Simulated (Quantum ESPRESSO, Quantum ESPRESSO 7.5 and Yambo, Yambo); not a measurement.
# Quasiparticle gap of PbS (Galena) in Yambo

How does a plane-wave GW calculation on PbS (Galena) run from the first input to the gap?

Main program and level: Quantum ESPRESSO 7.5 and Yambo 5.3.0; PBE and many-body steps on it, plane waves.

The database entry behind the starting cell differs from later determinations by our own check (about 0.1 % short), so it need not match the best structure at ambient conditions.

## Step 1: The starting structure

Symmetry: Fm-3m, No. 225, cubic system. Conventional cell: a = 5.931 Å, b = 5.931 Å, c = 5.931 Å, α = 90.00°, β = 90.00°, γ = 90.00°. Pb has 6 S at 2.97 Å nearest. Nearest to S lie 6 Pb at 2.97 Å. Farther neighbours and most contacts between anions are not listed.

The cell and positions come from the Crystallography Open Database and are kept as given unless a step says otherwise. Spin-orbit coupling is left out unless a step names it.

## Step 2: Ground state

This step: Quantum ESPRESSO 7.5; DFT, PBE, plane waves, norm-conserving pseudopotentials.

The ground-state density comes first.

The input, pw.in:

```
&control
  calculation = 'scf'
  prefix = 'x'
  outdir = 'o'
  pseudo_dir = 'pseudo'
/
&system
  ibrav = 0
  nat = 2
  ntyp = 2
  ecutwfc = 76.0
  nbnd = 19
  force_symmorphic = .true.
/
&electrons
  conv_thr = 1e-10
  electron_maxstep = 80
  mixing_beta = 0.5
/
ATOMIC_SPECIES
  Pb 207.2 Pb.upf
  S 32.06 S.upf
CELL_PARAMETERS angstrom
  0.0000000000 2.9657500000 2.9657500000
  2.9657500000 -0.0000000000 2.9657500000
  2.9657500000 2.9657500000 0.0000000000
ATOMIC_POSITIONS crystal
  Pb 0.0000000000 0.0000000000 0.0000000000
  S 0.5000000000 0.5000000000 0.5000000000
K_POINTS automatic
  6 6 6 0 0 0
```

Run with:

```
> OMP_NUM_THREADS=1 mpirun -n 4 pw.x -nk 4 -in pw.in > pw.out
```

The program printed:

```text
Program PWSCF v.7.5 starts

     This program is part of the open-source Quantum ESPRESSO suite
     for quantum simulation of materials; please cite
         "P. Giannozzi et al., J. Phys.:Condens. Matter 21 395502 (2009);
         "P. Giannozzi et al., J. Phys.:Condens. Matter 29 465901 (2017);
         "P. Giannozzi et al., J. Chem. Phys. 152 154105 (2020);
     in publications or presentations arising from this work. More details at
     Message from routine setup:
     using ibrav=0 with symmetry is DISCOURAGED, use correct ibrav instead

     G-vector sticks info

     bravais-lattice index     =            0
     lattice parameter (alat)  =       7.9259  a.u.
     unit-cell volume          =     352.0710 (a.u.)^3
     number of atoms/cell      =            2
     number of atomic types    =            2
     number of electrons       =        28.00
     number of Kohn-Sham states=           19
     kinetic-energy cutoff     =      76.0000  Ry
     charge density cutoff     =     304.0000  Ry
     scf convergence threshold =      1.0E-10
     mixing beta               =       0.5000
     number of iterations used =            8  plain     mixing
     Exchange-correlation= PBE
                           (   1   4   3   4   0   0   0)

     celldm(1)=   7.925897  celldm(2)=   0.000000  celldm(3)=   0.000000
     celldm(4)=   0.000000  celldm(5)=   0.000000  celldm(6)=   0.000000

     crystal axes: (cart. coord. in units of alat)
               a(1) = (   0.000000   0.707107   0.707107 )
               a(2) = (   0.707107  -0.000000   0.707107 )
               a(3) = (   0.707107   0.707107   0.000000 )

     reciprocal axes: (cart. coord. in units 2 pi/alat)
               b(1) = ( -0.707107  0.707107  0.707107 )
               b(2) = (  0.707107 -0.707107  0.707107 )
               b(3) = (  0.707107  0.707107 -0.707107 )
     Pseudo is Norm-conserving + core correction, Zval = 22.0
     Generated using ONCVPSP code by D. R. Hamann
     Using radial grid of 1692 points,  7 beta functions with:
     Pseudo is Norm-conserving + core correction, Zval =  6.0
     Generated using ONCVPSP code by D. R. Hamann
     Using radial grid of 1146 points,  6 beta functions with:
     Pb               22.00   207.20000     Pb( 1.00)
     S                 6.00    32.06000     S ( 1.00)

     48 Sym. Ops., with inversion, found

   Cartesian axes

     site n.     atom                  positions (alat units)
         1        Pb     tau(   1) = (   0.0000000   0.0000000   0.0000000  )
         2        S      tau(   2) = (   0.7071068   0.7071068   0.7071068  )

     number of k points=    16
                       cart. coord. in units 2pi/alat
        k(    1) = (   0.0000000   0.0000000   0.0000000), wk =   0.0092593
        k(    2) = (   0.1178511   0.1178511  -0.1178511), wk =   0.0740741
        k(    3) = (   0.2357023   0.2357023  -0.2357023), wk =   0.0740741
        k(    4) = (  -0.3535534  -0.3535534   0.3535534), wk =   0.0370370
        k(    5) = (   0.2357023   0.0000000  -0.0000000), wk =   0.0555556
        k(    6) = (   0.3535534   0.1178511  -0.1178511), wk =   0.2222222
        k(    7) = (  -0.2357023  -0.4714045   0.4714045), wk =   0.2222222
        k(    8) = (  -0.1178511  -0.3535534   0.3535534), wk =   0.2222222
        k(    9) = (   0.0000000  -0.2357023   0.2357023), wk =   0.1111111
        k(   10) = (   0.4714045   0.0000000  -0.0000000), wk =   0.0555556
     [... 4 further rows ...]
        k(   15) = (  -0.1178511  -0.3535534   0.5892557), wk =   0.2222222
        k(   16) = (  -0.7071068   0.2357023   0.0000000), wk =   0.1111111

     Dense  grid:    31283 G-vectors     FFT dimensions: (  45,  45,  45)

     Initial potential from superposition of free atoms

     starting charge      27.9978, renormalised to      28.0000
     Starting wfcs are   17 randomized atomic wfcs +    2 random wfcs

     per-process dynamical memory:    28.6 Mb

     Self-consistent Calculation

     iteration #  1     ecut=    76.00 Ry     beta= 0.50

     Threshold (ethr) on eigenvalues was too large:
     Diagonalizing with lowered threshold

     total energy              =    -441.68971311 Ry
     estimated scf accuracy    <       0.12693925 Ry

     iteration #  2     ecut=    76.00 Ry     beta= 0.50

     total energy              =    -441.72421095 Ry
     estimated scf accuracy    <       0.01814854 Ry

     iteration #  3     ecut=    76.00 Ry     beta= 0.50

     total energy              =    -441.72772253 Ry
     estimated scf accuracy    <       0.00100071 Ry

     iteration #  4     ecut=    76.00 Ry     beta= 0.50

     total energy              =    -441.72778931 Ry
     estimated scf accuracy    <       0.00002125 Ry

     iteration #  5     ecut=    76.00 Ry     beta= 0.50

     total energy              =    -441.72779597 Ry
     estimated scf accuracy    <       0.00000316 Ry

     iteration #  6     ecut=    76.00 Ry     beta= 0.50

     total energy              =    -441.72779615 Ry
     estimated scf accuracy    <       0.00000080 Ry

     iteration #  7     ecut=    76.00 Ry     beta= 0.50

     total energy              =    -441.72779626 Ry
     estimated scf accuracy    <       0.00000005 Ry

     iteration #  8     ecut=    76.00 Ry     beta= 0.50

     total energy              =    -441.72779627 Ry
     estimated scf accuracy    <          1.8E-09 Ry

     iteration #  9     ecut=    76.00 Ry     beta= 0.50

     total energy              =    -441.72779627 Ry
     estimated scf accuracy    <          1.7E-10 Ry

     iteration # 10     ecut=    76.00 Ry     beta= 0.50

     End of self-consistent calculation

          k = 0.0000 0.0000 0.0000 (  3839 PWs)   bands (ev):

  -129.8088 -71.4990 -71.4990 -71.4990  -6.9200  -6.9200  -6.9200  -6.9039
    -6.9039  -3.6873   3.8699   7.7371   7.7371   7.7371  15.1248  15.1248
    15.1248  16.6175  16.6175

          k = 0.1179 0.1179-0.1179 (  3906 PWs)   bands (ev):

  -129.8090 -71.4990 -71.4990 -71.4990  -6.9188  -6.9177  -6.9177  -6.9025
    -6.9025  -3.4540   3.1215   7.8106   7.8106   8.2868  13.3255  13.9257
    13.9257  16.5825  17.2199

          k = 0.2357 0.2357-0.2357 (  3897 PWs)   bands (ev):

  -129.8090 -71.4991 -71.4990 -71.4990  -6.9304  -6.9304  -6.9173  -6.8823
    -6.8823  -2.8625   1.7807   8.0004   8.0004   9.1754  11.3839  12.4669
    12.4669  17.2781  18.6083

          k =-0.3536-0.3536 0.3536 (  3906 PWs)   bands (ev):

     [... further k-points ...]

     highest occupied, lowest unoccupied level (ev):     9.9081   10.2763

!    total energy              =    -441.72779627 Ry
     estimated scf accuracy    <          3.9E-11 Ry

     The total energy is the sum of the following terms:
     one-electron contribution =    -258.46292380 Ry
     hartree contribution      =     129.44472288 Ry
     xc contribution           =     -74.34407730 Ry
     ewald contribution        =    -238.36551806 Ry

     convergence has been achieved in  10 iterations

     XML data file, charge density, pseudopotentials, collected wavefunctions

=------------------------------------------------------------------------------=
   JOB DONE.
=------------------------------------------------------------------------------=
```

It took 5.7 s on 4 MPI ranks of Arm Neoverse V2, shared host; peak memory 0.27 GiB; 23 s of CPU time.

This step gave:

```yaml
total_energy: -6010.0128 eV
gap: 0.3682 eV
k_of_the_valence_top: 0, 0, -0.5
k_of_the_conduction_bottom: 0, 0, -0.5
least_direct_gap: 0.3682 eV
```

The gap is direct, at (0.000, 0.000, -0.500).

## Step 3: Bands along the symmetry lines

Levels along a band path, at the cheap level, show where the edges lie and whether the meshes to come will hold them.

The input, pw.in:

```
&control
  calculation = 'bands'
  prefix = 'x'
  outdir = 'o'
  pseudo_dir = 'pseudo'
/
&system
  ibrav = 0
  nat = 2
  ntyp = 2
  ecutwfc = 76.0
  nbnd = 20
  force_symmorphic = .true.
/
&electrons
  conv_thr = 1e-9
  electron_maxstep = 80
  diago_full_acc = .true.
  diago_thr_init = 5e-6
/
ATOMIC_SPECIES
  Pb 207.2 Pb.upf
  S 32.06 S.upf
CELL_PARAMETERS angstrom
  0.0000000000 2.9657500000 2.9657500000
  2.9657500000 -0.0000000000 2.9657500000
  2.9657500000 2.9657500000 0.0000000000
ATOMIC_POSITIONS crystal
  Pb 0.0000000000 0.0000000000 0.0000000000
  S 0.5000000000 0.5000000000 0.5000000000
K_POINTS crystal
  50
  0.00000000 0.00000000 0.00000000 1
  0.06250000 0.00000000 0.06250000 1
  0.12500000 0.00000000 0.12500000 1
  0.18750000 0.00000000 0.18750000 1
  0.25000000 0.00000000 0.25000000 1
  0.31250000 0.00000000 0.31250000 1
  0.37500000 0.00000000 0.37500000 1
  0.43750000 0.00000000 0.43750000 1
  0.50000000 0.00000000 0.50000000 1
  0.51562500 0.03125000 0.51562500 1
  0.53125000 0.06250000 0.53125000 1
  0.54687500 0.09375000 0.54687500 1
  0.56250000 0.12500000 0.56250000 1
  0.57812500 0.15625000 0.57812500 1
  0.59375000 0.18750000 0.59375000 1
  0.60937500 0.21875000 0.60937500 1
  0.62500000 0.25000000 0.62500000 1
  0.37500000 0.37500000 0.75000000 1
  0.32812500 0.32812500 0.65625000 1
  0.28125000 0.28125000 0.56250000 1
  0.23437500 0.23437500 0.46875000 1
  0.18750000 0.18750000 0.37500000 1
  0.14062500 0.14062500 0.28125000 1
  0.09375000 0.09375000 0.18750000 1
  0.04687500 0.04687500 0.09375000 1
  0.00000000 0.00000000 0.00000000 1
  0.06250000 0.06250000 0.06250000 1
  0.12500000 0.12500000 0.12500000 1
  0.18750000 0.18750000 0.18750000 1
  0.25000000 0.25000000 0.25000000 1
  0.31250000 0.31250000 0.31250000 1
  0.37500000 0.37500000 0.37500000 1
  0.43750000 0.43750000 0.43750000 1
  0.50000000 0.50000000 0.50000000 1
  0.50000000 0.46875000 0.53125000 1
  0.50000000 0.43750000 0.56250000 1
  0.50000000 0.40625000 0.59375000 1
  0.50000000 0.37500000 0.62500000 1
  0.50000000 0.34375000 0.65625000 1
  0.50000000 0.31250000 0.68750000 1
  0.50000000 0.28125000 0.71875000 1
  0.50000000 0.25000000 0.75000000 1
  0.50000000 0.21875000 0.71875000 1
  0.50000000 0.18750000 0.68750000 1
  0.50000000 0.15625000 0.65625000 1
  0.50000000 0.12500000 0.62500000 1
  0.50000000 0.09375000 0.59375000 1
  0.50000000 0.06250000 0.56250000 1
  0.50000000 0.03125000 0.53125000 1
  0.50000000 0.00000000 0.50000000 1
```

The program printed:

```text
[banner, memory and clock lines left out]
Program PWSCF v.7.5 starts

     Atomic positions and unit cell read from directory:
     o/x.save/

     Message from routine setup:
     using ibrav=0 with symmetry is DISCOURAGED, use correct ibrav instead

     G-vector sticks info

     bravais-lattice index     =            0
     lattice parameter (alat)  =       7.9259  a.u.
     unit-cell volume          =     352.0710 (a.u.)^3
     number of atoms/cell      =            2
     number of atomic types    =            2
     number of electrons       =        28.00
     number of Kohn-Sham states=           20
     kinetic-energy cutoff     =      76.0000  Ry
     charge density cutoff     =     304.0000  Ry
     Exchange-correlation= PBE
                           (   1   4   3   4   0   0   0)

     celldm(1)=   7.925897  celldm(2)=   0.000000  celldm(3)=   0.000000
     celldm(4)=   0.000000  celldm(5)=   0.000000  celldm(6)=   0.000000

     crystal axes: (cart. coord. in units of alat)
               a(1) = (   0.000000   0.707107   0.707107 )
               a(2) = (   0.707107  -0.000000   0.707107 )
               a(3) = (   0.707107   0.707107   0.000000 )

     reciprocal axes: (cart. coord. in units 2 pi/alat)
               b(1) = ( -0.707107  0.707107  0.707107 )
               b(2) = (  0.707107 -0.707107  0.707107 )
               b(3) = (  0.707107  0.707107 -0.707107 )
     Pseudo is Norm-conserving + core correction, Zval = 22.0
     Generated using ONCVPSP code by D. R. Hamann
     Using radial grid of 1692 points,  7 beta functions with:
     Pseudo is Norm-conserving + core correction, Zval =  6.0
     Generated using ONCVPSP code by D. R. Hamann
     Using radial grid of 1146 points,  6 beta functions with:
     Pb               22.00   207.20000     Pb( 1.00)
     S                 6.00    32.06000     S ( 1.00)

     48 Sym. Ops., with inversion, found

   Cartesian axes

     site n.     atom                  positions (alat units)
         1        Pb     tau(   1) = (   0.0000000   0.0000000   0.0000000  )
         2        S      tau(   2) = (   0.7071068   0.7071068   0.7071068  )

     number of k points=    50
                       cart. coord. in units 2pi/alat
        k(    1) = (   0.0000000   0.0000000   0.0000000), wk =   0.0400000
        k(    2) = (   0.0000000   0.0883883   0.0000000), wk =   0.0400000
        k(    3) = (   0.0000000   0.1767767   0.0000000), wk =   0.0400000
[...]
[... 38 further rows ...]
        k(   49) = (   0.0441942   0.7071068   0.0000000), wk =   0.0400000
        k(   50) = (   0.0000000   0.7071068   0.0000000), wk =   0.0400000

     Dense  grid:    31283 G-vectors     FFT dimensions: (  45,  45,  45)

     The potential is recalculated from file :
     o/x.save/charge-density

     Starting wfcs are   17 randomized atomic wfcs +    3 random wfcs

     Band Structure Calculation

     End of band structure calculation

          k = 0.0000 0.0000 0.0000 (  3839 PWs)   bands (ev):

  -129.8090 -71.4991 -71.4991 -71.4991  -6.9201  -6.9201  -6.9201  -6.9040
    -6.9040  -3.6873   3.8699   7.7371   7.7371   7.7371  15.1248  15.1248
    15.1248  16.6175  16.6175  16.6175

          k = 0.0000 0.0884 0.0000 (  3895 PWs)   bands (ev):

  -129.8091 -71.4991 -71.4991 -71.4991  -6.9210  -6.9179  -6.9179  -6.9068
[...]
14.9810  16.2937  16.9674  16.9675

          k = 0.0000 0.1768 0.0000 (  3911 PWs)   bands (ev):

[...]
14.7880  15.7041  17.7622  17.7622

          k =-0.0000 0.2652 0.0000 (  3931 PWs)   bands (ev):

[...]
k = 0.0000 0.4419-0.0000 (  3956 PWs)   bands (ev):

[...]
k =-0.0000 0.5303 0.0000 (  3960 PWs)   bands (ev):

[...]
k = 0.0000 0.6187-0.0000 (  3952 PWs)   bands (ev):

[...]
k = 0.4640 0.4640-0.0000 (  3945 PWs)   bands (ev):

[...]
k = 0.3315 0.3315-0.0000 (  3931 PWs)   bands (ev):

[...]
k = 0.3094 0.7071-0.0000 (  3948 PWs)   bands (ev):

[...]
k = 0.2210 0.7071-0.0000 (  3946 PWs)   bands (ev):

[...]
k = 0.1768 0.7071-0.0000 (  3946 PWs)   bands (ev):

[...]
k = 0.0442 0.7071 0.0000 (  3950 PWs)   bands (ev):

[...]
15.4646  15.6381  21.0284  21.8408

          k = 0.0000 0.7071 0.0000 (  3940 PWs)   bands (ev):

  -129.8092 -71.4992 -71.4992 -71.4992  -7.0583  -6.9454  -6.8783  -6.8593
    -6.8593  -2.0170   2.7069   4.7152   6.4692   6.4692  13.7698  15.4837
    15.5933  15.5933  20.9544  22.0076

     XML data file, pseudopotentials, collected wavefunctions
```

Run time: 5 s. Hardware: 4 MPI ranks; peak memory 0.23 GiB.

Numbers from this step:

```yaml
gap: 0.3682 eV
k_of_the_valence_top: 0.5, 0.5, 0.5
k_of_the_conduction_bottom: 0.5, 0.5, 0.5
least_direct_gap: 0.3682 eV
```

The gap is 0.368 eV, as in the run before at this level.

Electronic bands along the path, in eV, zero at the top of the highest filled band:

```csv
point,band 11,band 12,band 13,band 14,band 15,band 16,band 17,band 18
Γ,-6.04,-2.17,-2.17,-2.17,5.22,5.22,5.22,6.71
halfway,-7.23,-2.83,-2.83,-1.72,2.44,4.74,4.92,4.92
X,-7.20,-5.19,-3.44,-3.44,3.86,5.58,5.69,5.69
halfway,-7.47,-5.09,-3.31,-3.15,3.89,5.18,5.43,5.58
U,-7.98,-4.77,-2.94,-2.48,3.33,4.13,5.05,6.22
jump to K,-7.98,-4.77,-2.94,-2.48,3.33,4.13,5.05,6.22
halfway,-7.71,-3.10,-1.71,-0.59,1.48,2.51,4.14,7.58
Γ,-6.04,-2.17,-2.17,-2.17,5.22,5.22,5.22,6.71
halfway,-7.46,-2.01,-2.01,-1.17,2.36,3.22,3.22,6.86
L,-8.85,-1.78,-1.78,0.00,0.37,1.96,1.96,8.67
halfway,-8.48,-3.44,-3.01,-0.99,1.56,3.40,4.03,8.00
W,-7.95,-4.42,-4.42,-1.03,2.19,4.66,4.66,8.16
halfway,-7.62,-4.98,-3.76,-2.40,3.99,4.09,5.29,6.37
X,-7.20,-5.19,-3.44,-3.44,3.86,5.58,5.69,5.69
```

The electronic bands as a text plot (rows in eV, shown from -8.0 to 6.4 only):

```
    6.1 |  ++            ++                                   ++
    5.5 |+   +    +++++++             ++                     ++++
    4.9 | ++++++++      ++++       +++  +                ++++ ++
    4.3 | +     +++      ++ +++++++  +   ++           +++  ++++
    3.7 |       ++ +++++++         ++      +         +++       ++
    3.1 |  ++             ++     ++        ++       ++      +
    2.5 |     ++           ++++++++         ++++  +++     ++
    1.9 |    +              ++               ++ ++++   +++
    1.3 |                     +++              +     ++
    0.7 |                                       + +++
    0.1 |                                       *+
   -0.5 |                     ***              *  ***
   -1.1 |  ***              **   **         ***      *******
   -1.7 | *   **           *  ********   ***********        *
   -2.3 |*****            ****     *********        **       *
   -2.9 |     ****     ****     ***                  **       **
   -3.5 |         *******     **                      **     ****
   -4.1 |         *         **                         *** **
   -4.7 |          **    ***                              ****
   -5.3 |            ****                                     ***
   -5.9 |**                           ***
   -6.5 |  **                      ***   **
   -7.1 |    ***** ****          **        *                   **
   -7.7 |         *    ****     *           ***          ******
         Γ           X  U|K            Γ         L        W     X
```

[end of part 1 of 3]

[Paths, hosts, dates, memory and timing lines, banners, echoed tables and standing remarks are left out of the program output.]

[Logs are printed without paths, hosts, clocks, repeated set-up lines and the standing remarks that a program may print on its own settings, such as how far it seeks lower states.]

[Runs of the session that timed out or met a known fault of the program may be left out.]

[Hosts, paths, dates, database ids (printed as entryN), source tags and the programs' standing remarks are cut or masked in the printed files.]
